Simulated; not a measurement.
The compound is PtCl2 (Pnnm).

```xyz
6
Lattice="-0.7164 -0.7164 3.6233 -7.6330 -7.6330 -3.0186 2.4265 -2.4265 0.0000" Properties=species:S:1:pos:R:3 pbc="T T T"
Pt    1.2132   -1.2132    0.0000
Pt   -4.1747   -4.1747    0.3024
Cl   -7.2520   -7.2520    0.6047
Cl   -3.8998   -6.3263   -0.5027
Cl   -1.0975   -1.0975    0.0000
Cl   -2.0232   -4.4497    1.1074
```

The cell and positions are those that the Materials Project relaxed with its own functionals (PBE, PBE+U or r2SCAN), kept fixed. Spin-orbit coupling is left out unless a run names it. PAW set soft_2, made with PBE.

A constrained-RPA run (non-magnetic LDA; Pt d, bands v8 to c2, 4×2×6 mesh, medium accuracy) builds 10 functions on bands 4.3 eV wide, with 16.0 electrons in the window. The bare on-site interaction is 11.4 eV and the bare J 0.35 eV.

Estimate U, U′ and J.

On the Pt d shell, U = 3.52 eV (31 % of the bare value), U′ = 2.79 eV, J = 0.26 eV.

The parent state is non-magnetic and the interaction static (zero frequency); U depends on the window and the orbitals, so it belongs to this model alone. Spin-orbit coupling, which is strong for atoms this heavy, is left out.

The run (SCF and constrained RPA, LDA, PtCl2, 6 atoms, k-mesh 8×2×6, cutoff 420 eV, screening k-mesh 4×2×6) took 21 min on 4 threads of Arm Neoverse V2, shared host.

[Paths, hosts, dates, memory and timing lines, banners, echoed tables and standing remarks are left out of the program output.]

[Logs are printed without paths, hosts, clocks, repeated set-up lines and the standing remarks that a program may print on its own settings, such as how far it seeks lower states.]

[Runs of the session that timed out or met a known fault of the program may be left out.]

[Hosts, paths, dates, database ids (printed as entryN), source tags and the programs' standing remarks are cut or masked in the printed files.]
